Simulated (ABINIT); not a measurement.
# Mg2Si (Fm-3m): G0W0 with ABINIT, start to end, part 2 of 3

How does a plane-wave GW calculation on Mg2Si (Fm-3m) run from the first input to the gap?

ABINIT 10.8.3; PBEsol and many-body steps on it, plane waves. Known limits of the many-body steps: not at the basis limit; mesh may overstate the screening; coarse k mesh.

So far. Step 2 (Ground state): The gap is indirect, with the least direct gap 1.67 eV higher.

### 3. Bands along the symmetry lines

Level of this step: DFT, PBEsol, plane waves, norm-conserving pseudopotentials (ABINIT).

The cheap functional maps the bands first; the places of the edges decide which points the dearer methods must see.

run.abi reads:

```
acell 3*1.0 Angstrom
rprim 
  -0.000000000000 3.175000000000 3.175000000000
  3.175000000000 -0.000000000000 3.175000000000
  3.175000000000 3.175000000000 -0.000000000000
ntypat 2
znucl 12 14
natom 3
typat 1 1 2
xred 
  0.250000000000 0.250000000000 0.250000000000
  0.750000000000 0.750000000000 0.750000000000
  0.000000000000 0.000000000000 0.000000000000
pp_dirpath "pseudos"
pseudos "Mg.upf, Si.upf"
ecut 38
iscf -2
irdden 1
kptopt 0
nkpt 50
kpt 
  0.00000000 0.00000000 0.00000000
  0.06250000 0.00000000 0.06250000
  0.12500000 0.00000000 0.12500000
  0.18750000 0.00000000 0.18750000
  0.25000000 0.00000000 0.25000000
  0.31250000 0.00000000 0.31250000
  0.37500000 0.00000000 0.37500000
  0.43750000 0.00000000 0.43750000
  0.50000000 0.00000000 0.50000000
  0.51562500 0.03125000 0.51562500
  0.53125000 0.06250000 0.53125000
  0.54687500 0.09375000 0.54687500
  0.56250000 0.12500000 0.56250000
  0.57812500 0.15625000 0.57812500
  0.59375000 0.18750000 0.59375000
  0.60937500 0.21875000 0.60937500
  0.62500000 0.25000000 0.62500000
  0.37500000 0.37500000 0.75000000
  0.32812500 0.32812500 0.65625000
  0.28125000 0.28125000 0.56250000
  0.23437500 0.23437500 0.46875000
  0.18750000 0.18750000 0.37500000
  0.14062500 0.14062500 0.28125000
  0.09375000 0.09375000 0.18750000
  0.04687500 0.04687500 0.09375000
  0.00000000 0.00000000 0.00000000
  0.06250000 0.06250000 0.06250000
  0.12500000 0.12500000 0.12500000
  0.18750000 0.18750000 0.18750000
  0.25000000 0.25000000 0.25000000
  0.31250000 0.31250000 0.31250000
  0.37500000 0.37500000 0.37500000
  0.43750000 0.43750000 0.43750000
  0.50000000 0.50000000 0.50000000
  0.50000000 0.46875000 0.53125000
  0.50000000 0.43750000 0.56250000
  0.50000000 0.40625000 0.59375000
  0.50000000 0.37500000 0.62500000
  0.50000000 0.34375000 0.65625000
  0.50000000 0.31250000 0.68750000
  0.50000000 0.28125000 0.71875000
  0.50000000 0.25000000 0.75000000
  0.50000000 0.21875000 0.71875000
  0.50000000 0.18750000 0.68750000
  0.50000000 0.15625000 0.65625000
  0.50000000 0.12500000 0.62500000
  0.50000000 0.09375000 0.59375000
  0.50000000 0.06250000 0.56250000
  0.50000000 0.03125000 0.53125000
  0.50000000 0.00000000 0.50000000
istwfk *1
nband 22
nbdbuf 5
tolwfr 1e-07
nstep 50
prtwf 0
prtvol 0
indata_prefix "in"
outdata_prefix "out"
tmpdata_prefix "tmp"
```

Started as:

```sh
OMP_NUM_THREADS=1 mpirun -n 4 abinit run.abi > log
```

Numbers of over 12 decimals in the logs are rounded to 6 here.

Log:

```text
.Version 10.8.3 of ABINIT. v10.8.2 released Aug 2026.

 Symmetries : space group Fm -3 m (#225); Bravais cF (face-center cubic)
[... echo of the input left out ...]
== DATASET  1 ==================================================================
-   mpi_nproc: 4, omp_nthreads: 1 (-1 if OMP is not activated)

--- !DatasetInfo
iteration_state: {dtset: 1, }
dimensions: {natom: 3, nkpt: 50, mband: 22, nsppol: 1, nspinor: 1, nspden: 1, mpw: 4909, }
cutoff_energies: {ecut:  38.0, pawecutdg:  -1.0, }
electrons: {nelect:   2.40000000E+01, charge:   0.00000000E+00, occopt:   1.00000000E+00, tsmear:   1.00000000E-02, }

 Real(R)+Recip(G) space primitive vectors, cartesian coordinates (Bohr,Bohr^-1):
 R(1)=  0.0000000  5.9998804  5.9998804  G(1)= -0.0833350  0.0833350  0.0833350
 R(2)=  5.9998804  0.0000000  5.9998804  G(2)=  0.0833350 -0.0833350  0.0833350
 R(3)=  5.9998804  5.9998804  0.0000000  G(3)=  0.0833350  0.0833350 -0.0833350
 Unit cell volume ucvol=  4.3197418E+02 bohr^3
 Angles (23,13,12)=  6.00000000E+01  6.00000000E+01  6.00000000E+01 degrees

 getcut: wavevector=  0.0000  0.0000  0.0000  ngfft=  48  48  48
         ecut(hartree)=     38.000   => boxcut(ratio)=   2.03858

--- Pseudopotential description ------------------------------------------------
- Mg Generated using ONCVPSP code by D. R. Hamann
- 12.00000  10.00000  180301                  znucl, zion, pspdat
12 -116133 1 -1 1510                          pspcod,pspxc,lmax,lloc,mmax
     nproj     2     2     0
  pspatm : epsatm=    9.18226799
         --- l  ekb(1:nproj) -->
             0    2.230603   -0.826587
             1   -6.503151   -2.501445
 pspatm: atomic psp has been read  and splines computed

- Si Generated using ONCVPSP code by D. R. Hamann
- 14.00000   4.00000  180301                  znucl, zion, pspdat
12 -116133 2 -1 1510                          pspcod,pspxc,lmax,lloc,mmax
     nproj     2     2     2
  pspatm : epsatm=    7.86468660
         --- l  ekb(1:nproj) -->
             0    5.384426    0.843824
[...]
pspatm: atomic psp has been read  and splines computed

--------------------------------------------------------------------------------

================================================================================
 prteigrs : about to open file out_EIG
 Non-SCF case, kpt    1 (  0.00000  0.00000  0.00000), residuals and eigenvalues=
  1.58E-08  2.38E-08  1.18E-08  3.19E-08  5.43E-08  1.37E-08  1.59E-08  7.59E-08
  1.49E-08  2.60E-08  4.06E-08  9.36E-08  1.82E-08  3.74E-08  5.14E-08  7.93E-08
  1.57E-08  3.17E-08  4.28E-08  1.18E-08  5.35E-08  4.38E-07
 -2.6271E+00 -2.6270E+00 -1.4131E+00 -1.4131E+00 -1.4131E+00 -1.4126E+00
 -1.4126E+00 -1.4126E+00 -1.8248E-01  1.5301E-01  1.5301E-01  1.5301E-01
[...]
3.9049E-01  4.1869E-01  4.1869E-01  4.1869E-01
 Non-SCF case, kpt    2 (  0.06250  0.00000  0.06250), residuals and eigenvalues=
[...]
3.9947E-01  4.2197E-01  4.2197E-01  4.3824E-01
 Non-SCF case, kpt    3 (  0.12500  0.00000  0.12500), residuals and eigenvalues=
[...]
4.2313E-01  4.3197E-01  4.3197E-01  4.6605E-01
[...]
Non-SCF case, kpt   49 (  0.50000  0.03125  0.53125), residuals and eigenvalues=
[...]
Non-SCF case, kpt   50 (  0.50000  0.00000  0.50000), residuals and eigenvalues=
[...]
--- !ResultsGS
iteration_state: {dtset: 1, }
comment   : Summary of ground state results
lattice_vectors:
- [ -0.0000000,   5.9998804,   5.9998804, ]
- [  5.9998804,  -0.0000000,   5.9998804, ]
- [  5.9998804,   5.9998804,  -0.0000000, ]
lattice_lengths: [   8.48511,    8.48511,    8.48511, ]
lattice_angles: [ 60.000,  60.000,  60.000, ] # degrees, (23, 13, 12)
lattice_volume:   4.3197418E+02
convergence: {deltae:  0.000E+00, res2:  0.000E+00, residm:  9.886E-08, diffor:  0.000E+00, }
etotal    :  -1.22858664E+02
entropy   :   0.00000000E+00
fermie    :   1.53005412E-01
cartesian_stress_tensor: null
pressure_GPa: null
xred      :
- [  2.5000E-01,   2.5000E-01,   2.5000E-01, Mg]
- [  7.5000E-01,   7.5000E-01,   7.5000E-01, Mg]
- [  0.0000E+00,   0.0000E+00,   0.0000E+00, Si]
cartesian_forces: null
force_length_stats: {min: null, max: null, mean: null, }

 Integrated electronic density in atomic spheres:
 ------------------------------------------------
 Atom  Sphere_radius  Integrated_density
[...]
================================================================================

 ----iterations are completed or convergence reached----

 Mean square residual over all n,k,spin=   37.925E-09; max=  98.857E-09
 reduced coordinates (array xred) for    3 atoms
[...]
0.750000000000      0.750000000000      0.750000000000
       0.000000000000      0.000000000000      0.000000000000

 cartesian coordinates (angstrom) at end:
[...]
2      4.762500     4.762500     4.762500
    3      0.000000     0.000000     0.000000
 length scales=  1.889726125908  1.889726125908  1.889726125908 bohr
              =  1.000000000000  1.000000000000  1.000000000000 angstroms
 prteigrs : about to open file out_EIG
 Eigenvalues (hartree) for nkpt=  50  k points:
 kpt#   1, nband= 22, wtk=  1.00000, kpt=  0.0000  0.0000  0.0000 (reduced coord)
[...]
kpt#   2, nband= 22, wtk=  1.00000, kpt=  0.0625  0.0000  0.0625 (reduced coord)
[...]
kpt#   3, nband= 22, wtk=  1.00000, kpt=  0.1250  0.0000  0.1250 (reduced coord)
[...]
kpt#  49, nband= 22, wtk=  1.00000, kpt=  0.5000  0.0313  0.5313 (reduced coord)
[...]
0.44478    0.46174    0.48055    0.50134    0.50440    0.55374
 kpt#  50, nband= 22, wtk=  1.00000, kpt=  0.5000  0.0000  0.5000 (reduced coord)
  -2.62708   -2.62704   -1.41324   -1.41316   -1.41316   -1.41249   -1.41249   -1.41244
  -0.10893   -0.01071    0.08097    0.08097    0.15742    0.16716    0.44267    0.44267
   0.46165    0.46165    0.47605    0.48909    0.49852    0.54959

== END DATASET(S) ==============================================================
================================================================================

 -outvars: echo values of variables after computation  --------
            nband          22
             nkpt          50
          spgroup         225
 [... the other variables as echoed above ...]

 Calculation completed.
```

The job ended after 17 s (4 MPI ranks of Arm Neoverse V1, shared host; peak memory 0.34 GiB; 67 s of CPU time).

This step gave:

| Property | Result |
| --- | --- |
| gap | 0.1200 eV |
| k of the valence top | 0, 0, 0 |
| k of the conduction bottom | 0.5, 0, 0.5 |
| least direct gap | 1.793 eV |

The gap is 0.120 eV, as in the run before at this level.

Electronic bands along the path, in eV, zero at the top of the highest filled band:

| point | band 9 | band 10 | band 11 | band 12 | band 13 | band 14 | band 15 | band 16 |
| --- | --- | --- | --- | --- | --- | --- | --- | --- |
| Γ | -9.13 | 0.00 | 0.00 | 0.00 | 1.79 | 2.53 | 2.53 | 2.53 |
| halfway | -8.40 | -2.44 | -1.27 | -1.27 | 1.19 | 1.71 | 4.77 | 4.77 |
| X | -7.13 | -4.46 | -1.96 | -1.96 | 0.12 | 0.39 | 7.88 | 7.88 |
| halfway | -7.12 | -4.35 | -2.62 | -1.88 | 0.32 | 1.23 | 7.00 | 7.28 |
| U | -7.15 | -4.03 | -3.47 | -1.64 | 0.64 | 2.95 | 5.82 | 6.07 |
| jump to K | -7.15 | -4.03 | -3.47 | -1.64 | 0.64 | 2.95 | 5.82 | 6.07 |
| halfway | -8.33 | -2.92 | -1.98 | -0.39 | 2.33 | 3.37 | 3.43 | 3.72 |
| Γ | -9.13 | 0.00 | 0.00 | 0.00 | 1.79 | 2.53 | 2.53 | 2.53 |
| halfway | -8.59 | -2.81 | -0.44 | -0.44 | 1.62 | 2.99 | 2.99 | 4.76 |
| L | -7.69 | -4.79 | -0.71 | -0.71 | 1.23 | 2.51 | 2.51 | 4.90 |
| halfway | -7.43 | -4.40 | -2.50 | -1.49 | 2.11 | 2.36 | 4.48 | 5.02 |
| W | -7.08 | -3.62 | -3.62 | -2.69 | 2.61 | 3.55 | 3.55 | 3.85 |
| halfway | -7.10 | -4.24 | -2.67 | -2.39 | 1.10 | 1.48 | 5.82 | 6.00 |
| X | -7.13 | -4.46 | -1.96 | -1.96 | 0.12 | 0.39 | 7.88 | 7.88 |

The electronic bands as a text plot (rows in eV, shown from -8.0 to 3.9 only):

```
    3.6 |                       +++++                +   ++
    3.1 |  ++             +     +++      ++++       +   ++ +
    2.6 |+++++           +       ++++++++++  +++++++   + ++++
    2.1 | +++                 +++  +++  +++         +++++   +
    1.7 |+   +++        +   ++        ++   ++++   +++        +
    1.2 |     ++++     +   +                   +++           ++
    0.7 |       +++++ +  ++                                   +++
    0.2 |*         ++++++          ******                      ++
   -0.3 | ***                   ***  *  *******
   -0.8 |  ***              ****   **          ******
   -1.3 |     ****         *     ****    **         ***
   -1.8 |    *    *********     *          *         * *        *
   -2.3 |     **      *          **                   * **   ***
   -2.8 |              **     ***           *          *  ****
   -3.3 |       **       ** ****                        ** **
   -3.8 |         *       ****               **         *****
   -4.3 |          *******                     *      **     ****
   -4.8 |                                       ******
   -5.3 |
   -5.8 |
   -6.3 |
   -6.8 |
   -7.3 |          *********                          ***********
   -7.8 |         *         ****                ******
         Γ           X  U|K            Γ         L        W     X
```

### 4. Empty states on the mesh, 4×4×4 mesh, 240 bands

The sums over transitions need many empty states on a uniform mesh; this step solves for them.

run.abi reads:

```
acell 3*1.0 Angstrom
rprim 
  -0.000000000000 3.175000000000 3.175000000000
  3.175000000000 -0.000000000000 3.175000000000
  3.175000000000 3.175000000000 -0.000000000000
ntypat 2
znucl 12 14
natom 3
typat 1 1 2
xred 
  0.250000000000 0.250000000000 0.250000000000
  0.750000000000 0.750000000000 0.750000000000
  0.000000000000 0.000000000000 0.000000000000
pp_dirpath "pseudos"
pseudos "Mg.upf, Si.upf"
ecut 38
ngkpt 4 4 4
nshiftk 1
shiftk 0 0 0
kptopt 1
chksymbreak 0
irdden 1
istwfk *1
nband 240
prtvol 0
optdriver 6
gwr_task "HDIAGO"
paral_kgb 0
occopt 1
indata_prefix "in"
outdata_prefix "out"
tmpdata_prefix "tmp"
```

Log:

```text
[banner, memory and clock lines left out]
.Version 10.8.3 of ABINIT. v10.8.2 released Aug 2026.

 Symmetries : space group Fm -3 m (#225); Bravais cF (face-center cubic)
[... echo of the input left out ...]
== DATASET  1 ==================================================================
-   mpi_nproc: 4, omp_nthreads: 1 (-1 if OMP is not activated)

--- !DatasetInfo
iteration_state: {dtset: 1, }
dimensions: {natom: 3, nkpt: 8, mband: 240, nsppol: 1, nspinor: 1, nspden: 1, mpw: 4909, }
cutoff_energies: {ecut:  38.0, pawecutdg:  -1.0, }
electrons: {nelect:   2.40000000E+01, charge:   0.00000000E+00, occopt:   1.00000000E+00, tsmear:   1.00000000E-02, }

.Using double precision arithmetic; gwpc =  8

- Reading GS density from: in_DEN

--- Pseudopotential description ------------------------------------------------
- Mg Generated using ONCVPSP code by D. R. Hamann
- 12.00000  10.00000  180301                  znucl, zion, pspdat
12 -116133 1 -1 1510                          pspcod,pspxc,lmax,lloc,mmax
     nproj     2     2     0
  pspatm : epsatm=    9.18226799
         --- l  ekb(1:nproj) -->
             0    2.230603   -0.826587
             1   -6.503151   -2.501445
 pspatm: atomic psp has been read  and splines computed

- Si Generated using ONCVPSP code by D. R. Hamann
- 14.00000   4.00000  180301                  znucl, zion, pspdat
12 -116133 2 -1 1510                          pspcod,pspxc,lmax,lloc,mmax
     nproj     2     2     2
  pspatm : epsatm=    7.86468660
         --- l  ekb(1:nproj) -->
             0    5.384426    0.843824
             1    2.663259    0.615854
             2   -2.267219   -0.458043
 pspatm: atomic psp has been read  and splines computed

   6.29501342E+02                                ecore*ucvol(ha*bohr**3)

 Total charge density [el/Bohr^3]
)     Maximum=    3.3827E+00  at reduced coord.    0.7292    0.7708    0.7917
)     Minimum=    1.4164E-03  at reduced coord.    0.0000    0.0000    0.0000
   Integrated=    2.4000E+01

 === KS gaps after direct diagonalization ===
 Indirect band gap semiconductor
 Fundamental gap:     0.120 (eV)
   VBM:     4.163 (eV) at k: [ 0.0000E+00,  0.0000E+00,  0.0000E+00]
   CBM:     4.284 (eV) at k: [ 5.0000E-01,  5.0000E-01,  0.0000E+00]
 Direct gap:         1.793 (eV) at k: [ 0.0000E+00,  0.0000E+00,  0.0000E+00]

== END DATASET(S) ==============================================================

 -outvars: echo values of variables after computation  --------
           etotal      0.0000000000E+00
            nband         240
             nkpt           8
          spgroup         225
 [... the other variables as echoed above ...]

 Calculation completed.
```

Run time: 2.5 min. Hardware: 4 MPI ranks; peak memory 5.3 GiB.

This step gave:

- gap: 0.1201 eV
- k of the valence top: 0, 0, 0
- k of the conduction bottom: 0.5, 0.5, 0
- least direct gap: 1.793 eV
- k points computed: 8
- lowest point of the top converged band, above the valence top: 120.8151 eV

On this mesh the gap is 0.120 eV.

### 5. Screening, 4×4×4 mesh, 232 bands, screening to 179.6 eV

The RPA dielectric matrix is built and inverted for each q.

This step: RPA screening on PBEsol, plane waves, norm-conserving pseudopotentials.

run.abi, as its differences from that of step 4:

```diff
@@ -21,10 +21,11 @@
 chksymbreak 0
-irdden 1
 istwfk *1
-nband 240
-prtvol 0
-optdriver 6
-gwr_task "HDIAGO"
-paral_kgb 0
 occopt 1
+irdwfk 1
+optdriver 3
+nband 232
+ecuteps 6.6
+inclvkb 2
+awtr 1
+symchi 1
 indata_prefix "in"
```

Log:

```text
.Version 10.8.3 of ABINIT. v10.8.2 released Aug 2026.

 Symmetries : space group Fm -3 m (#225); Bravais cF (face-center cubic)
[... echo of the input left out ...]
== DATASET  1 ==================================================================
-   mpi_nproc: 4, omp_nthreads: 1 (-1 if OMP is not activated)

--- !DatasetInfo
iteration_state: {dtset: 1, }
dimensions: {natom: 3, nkpt: 8, mband: 232, nsppol: 1, nspinor: 1, nspden: 1, mpw: 4909, }
cutoff_energies: {ecut:  38.0, pawecutdg:  -1.0, }
electrons: {nelect:   2.40000000E+01, charge:   0.00000000E+00, occopt:   1.00000000E+00, tsmear:   1.00000000E-02, }

 SCREENING: Calculation of the susceptibility and dielectric matrices

 Based on a program developped by R.W. Godby, V. Olevano, G. Onida, and L. Reining.
 Incorporated in ABINIT by V. Olevano, G.-M. Rignanese, and M. Torrent.
.Using double precision arithmetic ; gwpc =  8

[... cell and pseudopotentials left out ...]
--------------------------------------------------------------------------------

 ==== K-mesh for the wavefunctions ====
 Number of points in the irreducible wedge :     8
[... list of points left out ...]
 Together with 48 symmetry operations and time-reversal symmetry
 yields    64 points in the full Brillouin Zone.

 ==== Q-mesh for the screening function ====
 Number of points in the irreducible wedge :     8
[... list of points left out ...]
 Together with 48 symmetry operations and time-reversal symmetry
 yields    64 points in the full Brillouin Zone.

 setmesh: FFT mesh size selected  =    36x   36x   36
          total number of points  =        46656

 vcoul_init : cutoff-mode = AUXILIARY_FUNCTION
 q-points for optical limit:   1
     1)      0.000010    0.000020    0.000030

- screening: taking advantage of time-reversal symmetry
- Maximum band index for partially occupied states nbvw = 12
- Remaining bands to be divided among processors   nbcw = 220
- Number of bands treated by each node ~55

 Number of electrons calculated from density =   24.0000; Expected =   24.0000
 average of density, n =  0.055559
 r_s =    1.6257
 omega_plasma =   22.7370 [eV]

 calculating chi0 at frequencies [eV] :
  1    0.000000E+00    0.000000E+00
  2    0.000000E+00    2.273696E+01

--------------------------------------------------------------------------------
  q-point number  1        q = ( 0.000000, 0.000000, 0.000000) [r.l.u.]
--------------------------------------------------------------------------------
[... chi0 elements left out ...]
 For q-point:  0.000010 0.000020 0.000030
  dielectric constant =  29.0090
  dielectric constant without local fields =  33.0231

  Average fulfillment of the sum rule on Im[epsilon] for q-point    1 :     72.45  [%]
[... wings left out ...]
  q-point number  2        q = ( 0.250000, 0.000000, 0.000000) [r.l.u.]
--------------------------------------------------------------------------------
[... chi0 elements left out ...]
  Average fulfillment of the sum rule on Im[epsilon] for q-point    2 :     77.90  [%]

 [... 6 further q-points ...]
```

It took 2.1 min on 4 MPI ranks; peak memory 2.2 GiB.

This step gave:

```
ε∞ with local fields, on this mesh, along the program's q direction : 29.01
the same without local fields                                       : 33.02
plasma frequency                                                    : 22.74 eV
plane waves in the screening matrix                                 : 339
```

Local fields lower ε∞ by 12 %.

(Part 2 of 3 ends here.)

[Paths, hosts, dates, memory and timing lines, banners, echoed tables and standing remarks are left out of the program output.]

[Logs are printed without paths, hosts, clocks, repeated set-up lines and the standing remarks that a program may print on its own settings, such as how far it seeks lower states.]

[Runs of the session that timed out or met a known fault of the program may be left out.]

[Hosts, paths, dates, database ids (printed as entryN), source tags and the programs' standing remarks are cut or masked in the printed files.]

[G0W0 gaps are taken among the corrected bands and points alone; a level outside them can change the order at an edge.]

[Where the unnamed code stands beside ABINIT at settings called matched, ABINIT's density can come from a denser mesh and the files from another edition; pairs whose starting gaps differed by over 0.03 eV were left out, so agreement reads better than it is.]
